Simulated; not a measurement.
# Bands, cutoff and cost in G0W0 for ZrO2 (P2_1/c), part 2 of 2

Aim: see how the G0W0 gap of ZrO2 (P2_1/c) on r2SCAN moves with empty bands and screening cutoff, and what each rung costs.

G0W0 on r2SCAN, plane waves, PAW. Known limits of the many-body steps: not at the basis limit; no spin-orbit coupling; coarse k mesh.

So far. Step 4 (771 empty bands, screening to 180 eV): Against the run with 4×4×4 mesh, 358 empty bands, screening to 108 eV, the gap moves by +0.09 eV.

## Step 5: Changing the k mesh: 2×2×2 mesh, 358 empty bands, screening to 108 eV

Only the mesh changes. It samples the long-range screening, which converges on its own terms. Bands and cutoff differ from the step before, so it is read against an earlier run that matches them.

File input.yaml:

```yaml
crystal:
  lattice:
    - [5.1487, 0.0, 0.0]
    - [0.0, 5.2023, 0.0]
    - [-0.8477618041, 0.0, 5.2551587544]
  atoms:
    - { symbol: Zr, position: [0.2762, 0.0397, 0.209] }
    - { symbol: Zr, position: [0.7238, 0.5397, 0.291] }
    - { symbol: Zr, position: [0.7238, 0.9603, 0.791] }
    - { symbol: Zr, position: [0.2762, 0.4603, 0.709] }
    - { symbol: O, position: [0.449, 0.7559, 0.4792] }
    - { symbol: O, position: [0.551, 0.2559, 0.0208] }
    - { symbol: O, position: [0.551, 0.2441, 0.5208] }
    - { symbol: O, position: [0.449, 0.7441, 0.9792] }
    - { symbol: O, position: [0.0694, 0.3315, 0.3463] }
    - { symbol: O, position: [0.9306, 0.8315, 0.1537] }
    - { symbol: O, position: [0.9306, 0.6685, 0.6537] }
    - { symbol: O, position: [0.0694, 0.1685, 0.8463] }
kpoints:
  mp_grid: { grid: [2, 2, 2] }
hamiltonian:
  xc: r2scan
scf:
  occupations: { method: fixed }
gw:
  n_empty_bands: 358
  ecut_chi: 108
  qp_bands: [v4, c4]
  qp_kpoints: band_edges
  screening: { model: contour_deformation }
```

Started as:

```console
$ dft run input.yaml --threads 3 --pin off --max-ram 92160MiB --backend cuda --events-out ev --progress --plain --runs-dir out --devices 1 --max-vram 13GiB
```

Numbers of over 12 decimals in the logs are rounded to 6 here.

What it wrote:

```text
GPUs: using 1 of 1 available (devices: 1).
[...]
GPU FFT provider: cuFFT
GPU libraries: cuBLAS 13.8.2, cuFFT 12.4.0, cuSOLVER 12.3.4
Crystal: 12 atoms, lattice volume = 140.760 Å³
Basis set: ecut = 500 eV, 3617 PW (Γ), exchange–correlation on 160×160×160 points (64 copies of the dense FFT grid, shifted against one another)
Bands: 60, of which v1, the nominal top of the filled ones, is band 48 counted from 1 (47 counted from 0)
[...]
0    52     15.6368   -11.1883    -5.4054   -17.6384  0.7983    16.6945    16.6815  root
[...]
7    49     14.7831   -10.9159    -4.8588   -16.7136  0.8088    15.7307    15.7220  root
     7    50     14.7831   -10.9159    -4.8588   -16.7136  0.8088    15.7307    15.7220  root
     7    51     15.3301   -10.8722    -5.1375   -16.9858  0.8068    16.3164    16.3063  root
     7    52     15.3301   -10.8722    -5.1375   -16.9858  0.8068    16.3164    16.3063  root
[key lines of the parts left out:]
SCF converged after 8 iterations
Free energy (F): -21352.871986 eV
Fermi energy:    10.200577 eV
```

Wall time 25 s (1 × NVIDIA H100 80GB HBM3 (shared by 6 runs) with 3 threads of AMD EPYC 7R13 (Zen 3), shared host); peak memory 1.6 GiB; 19 s of CPU time.

This step gave:

* bands summed: 406
* RPA ε∞ on this mesh (eigenvalues): 4.379, 4.708, 4.736
* plane waves in the screening matrix: 363
* G0W0 gap on the mesh: 5.253 eV
* k of the valence top: 0, 0, 0
* k of the conduction bottom: -0.5, 0, 0
* starting gap on the mesh: 4.162 eV
* least direct G0W0 gap on the computed points: 5.336 eV

Against the run with 4×4×4 mesh, 358 empty bands, screening to 108 eV, the gap moves by −0.002 eV.

## Step 6: Changing the frequency model: 4×4×4 mesh, 771 empty bands, screening to 180 eV, plasmon pole

A plasmon pole stands in for the full frequency dependence of the screening; this run shows what that costs in accuracy. Bands and cutoff differ from the step before, so it is read against an earlier run that matches them.

input.yaml: that of step 5 with these lines changed.

```diff
@@ -19,3 +19,3 @@
 kpoints:
-  mp_grid: { grid: [2, 2, 2] }
+  mp_grid: { grid: [4, 4, 4] }
 hamiltonian:
@@ -25,6 +25,6 @@
 gw:
-  n_empty_bands: 358
-  ecut_chi: 108
+  n_empty_bands: 771
+  ecut_chi: 180.0
   qp_bands: [v4, c4]
   qp_kpoints: band_edges
-  screening: { model: contour_deformation }
+  screening: { model: godby_needs }
```

What it wrote:

```text
GPUs: using 1 of 1 available (devices: 1).
[...]
GPU FFT provider: cuFFT
GPU libraries: cuBLAS 13.8.2, cuFFT 12.4.0, cuSOLVER 12.3.4
Crystal: 12 atoms, lattice volume = 140.760 Å³
Basis set: ecut = 500 eV, 3617 PW (Γ), exchange–correlation on 160×160×160 points (64 copies of the dense FFT grid, shifted against one another)
Bands: 60, of which v1, the nominal top of the filled ones, is band 48 counted from 1 (47 counted from 0)
[...]
0    52     15.6362   -11.2288    -5.4488   -17.6393  0.8302    16.5986    16.5979  root
[...]
29    49     14.7822   -10.9676    -4.9125   -16.7138  0.8347    15.6186    15.6159  root
    29    50     14.7822   -10.9676    -4.9125   -16.7138  0.8347    15.6186    15.6159  root
    29    51     15.3296   -10.9300    -5.1843   -16.9872  0.8353    16.2058    16.2025  root
    29    52     15.3296   -10.9300    -5.1843   -16.9872  0.8353    16.2058    16.2025  root
[key lines of the parts left out:]
SCF converged after 8 iterations
Free energy (F): -21352.900710 eV
Fermi energy:    10.196350 eV
```

The job ended after 6.5 min (1 × NVIDIA H100 80GB HBM3 (shared by 6 runs) with 3 threads; peak memory 9 GiB; 14 min of CPU time).

Numbers from this step:

| Quantity | Value |
| --- | --- |
| bands summed | 819 |
| plasmon-pole fit frequency | 30.67 eV |
| RPA ε∞ on this mesh (eigenvalues) | 4.300, 4.653, 4.675 |
| plane waves in the screening matrix | 771 |
| G0W0 gap on the mesh | 5.286 eV |
| k of the valence top | 0, 0, 0 |
| k of the conduction bottom | -0.5, 0, 0 |
| starting gap on the mesh | 4.165 eV |
| least direct G0W0 gap on the computed points | 5.369 eV |

Against the run with 4×4×4 mesh, 771 empty bands, screening to 180 eV, the gap moves by −0.06 eV.

## Step 7: Changing the files and raising the bands: 4×4×4 mesh, 1144 empty bands, screening to 234 eV, hard PAW files

Other atomic data (hard PAW) test the pseudisation: the cutoff goes from 500 to 1050 eV, with the same valence electrons. Bands and screening cutoff change too, so the step is no clean test of the files.

input.yaml: that of step 6 with these lines changed.

```diff
@@ -22,2 +22,3 @@
   xc: r2scan
+  pseudopotentials: { kind: paw, source: dft }
 scf:
@@ -25,6 +26,6 @@
 gw:
-  n_empty_bands: 771
-  ecut_chi: 180.0
+  n_empty_bands: 1144
+  ecut_chi: 234.0
   qp_bands: [v4, c4]
   qp_kpoints: band_edges
-  screening: { model: godby_needs }
+  screening: { model: contour_deformation }
```

What it wrote:

```text
GPUs: using 1 of 1 available (devices: 1).
[...]
GPU FFT provider: cuFFT
GPU libraries: cuBLAS 13.8.2, cuFFT 12.4.0, cuSOLVER 12.3.4
Crystal: 12 atoms, lattice volume = 140.760 Å³
Basis set: ecut = 1050 eV, 10895 PW (Γ), exchange–correlation on 256×256×256 points (64 copies of the dense FFT grid, shifted against one another)
Bands: 60, of which v1, the nominal top of the filled ones, is band 48 counted from 1 (47 counted from 0)
[...]
0    52     15.5484   -11.2257    -5.6484   -17.6353  0.7968    16.3164    16.3097  root
[...]
29    49     14.6925   -10.9623    -5.0764   -16.7074  0.8079    15.3654    15.3612  root
    29    50     14.6925   -10.9623    -5.0764   -16.7074  0.8079    15.3654    15.3612  root
    29    51     15.2401   -10.9244    -5.3522   -16.9804  0.8060    15.9490    15.9440  root
    29    52     15.2401   -10.9244    -5.3522   -16.9804  0.8060    15.9490    15.9440  root
[key lines of the parts left out:]
SCF converged after 9 iterations
Free energy (F): -21354.884496 eV
Fermi energy:    10.107325 eV
```

Wall time 13 min (1 × NVIDIA H100 80GB HBM3 (shared by 6 runs) with 3 threads); peak memory 13 GiB; 25 min of CPU time.

This step gave:

| Item | Value |
| --- | --- |
| bands summed | 1192 |
| RPA ε∞ on this mesh (eigenvalues) | 4.296, 4.647, 4.667 |
| plane waves in the screening matrix | 1157 |
| G0W0 gap on the mesh | 5.396 eV |
| k of the valence top | 0, 0, 0 |
| k of the conduction bottom | -0.5, 0, 0 |
| starting gap on the mesh | 4.163 eV |
| least direct G0W0 gap on the computed points | 5.473 eV |

Against the run with 4×4×4 mesh, 771 empty bands, screening to 180 eV, the gap moves by +0.05 eV.

## Step 8: Convergence and cost

Times are wall times on 1 × NVIDIA H100 80GB HBM3 (shared by 6 runs) with 3 threads of AMD EPYC 7R13 (Zen 3), shared host, good to a factor of about two.

| mesh | files | frequency | bands summed | cutoff (eV) | start (eV) | G0W0 (eV) | time | host memory (GiB) |
| --- | --- | --- | --- | --- | --- | --- | --- | --- |
| 4×4×4 | default PAW | contour deformation | 174 | 54 | 4.165 | 5.390 | 55 s | 1.7 |
| 4×4×4 | default PAW | contour deformation | 406 | 108 | 4.165 | 5.255 | 1.8 min | 2.6 |
| 4×4×4 | default PAW | contour deformation | 819 | 180 | 4.165 | 5.343 | 2.9 min | 5.2 |
| 2×2×2 | default PAW | contour deformation | 406 | 108 | 4.162 | 5.253 | 25 s | 1.6 |
| 4×4×4 | default PAW | plasmon pole | 819 | 180 | 4.165 | 5.286 | 6.5 min | 9.0 |
| 4×4×4 | hard PAW | contour deformation | 1192 | 234 | 4.163 | 5.396 | 13 min | 13 |

How the two edges are built up, in eV (the quasiparticle level is the starting level plus Σx plus Σc less Vxc):

| run | edge | start | Σx | Σc | Vxc | Z | QP |
| --- | --- | --- | --- | --- | --- | --- | --- |
| 174 bands | valence top | 10.20 | -25.79 | 4.82 | -21.06 | 0.77 | 10.28 |
| 174 bands | conduction bottom | 14.36 | -10.93 | -4.36 | -16.59 | 0.82 | 15.67 |
| 406 bands | valence top | 10.20 | -25.79 | 4.56 | -21.06 | 0.76 | 10.03 |
| 406 bands | conduction bottom | 14.36 | -10.93 | -4.74 | -16.59 | 0.81 | 15.28 |
| 819 bands | valence top | 10.20 | -25.79 | 4.31 | -21.06 | 0.76 | 9.77 |
| 819 bands | conduction bottom | 14.36 | -10.93 | -4.91 | -16.59 | 0.81 | 15.12 |

## Step 9: Results

```
174 bands, 54 eV  : 5.390 eV
406 bands, 108 eV : 5.255 eV
819 bands, 180 eV : 5.343 eV
mesh and start    : 4×4×4, r2SCAN
```

**Reading.** From 174 to 819 bands the gap moves by −0.05 eV while the time grows 3.2-fold. Σc changes by −0.51 eV at the valence top and −0.55 eV at the conduction bottom, so the levels themselves move more than the gap between them. The gap turns back along the series, so no limit is drawn from it. On the 2×2×2 mesh in place of 4×4×4 the gap differs by −0.002 eV, of which −0.003 eV is already in the start. The plasmon-pole model gives −0.06 eV against contour deformation, 5 % of the correction, and saved no time in this program. With hard PAW files and 1192 bands the gap is 5.40 eV. The many-body steps are scalar-relativistic: spin-orbit coupling is not in them.

[Paths, hosts, dates, memory and timing lines, banners, echoed tables and standing remarks are left out of the program output.]

[Logs are printed without paths, hosts, clocks, repeated set-up lines and the standing remarks that a program may print on its own settings, such as how far it seeks lower states.]

[Runs of the session that timed out or met a known fault of the program may be left out.]

[Cells called generated may have been cut or substituted from an entry of the Crystallography Open Database or the Materials Project.]

[Hosts, paths, dates, database ids (printed as entryN), source tags and the programs' standing remarks are cut or masked in the printed files.]
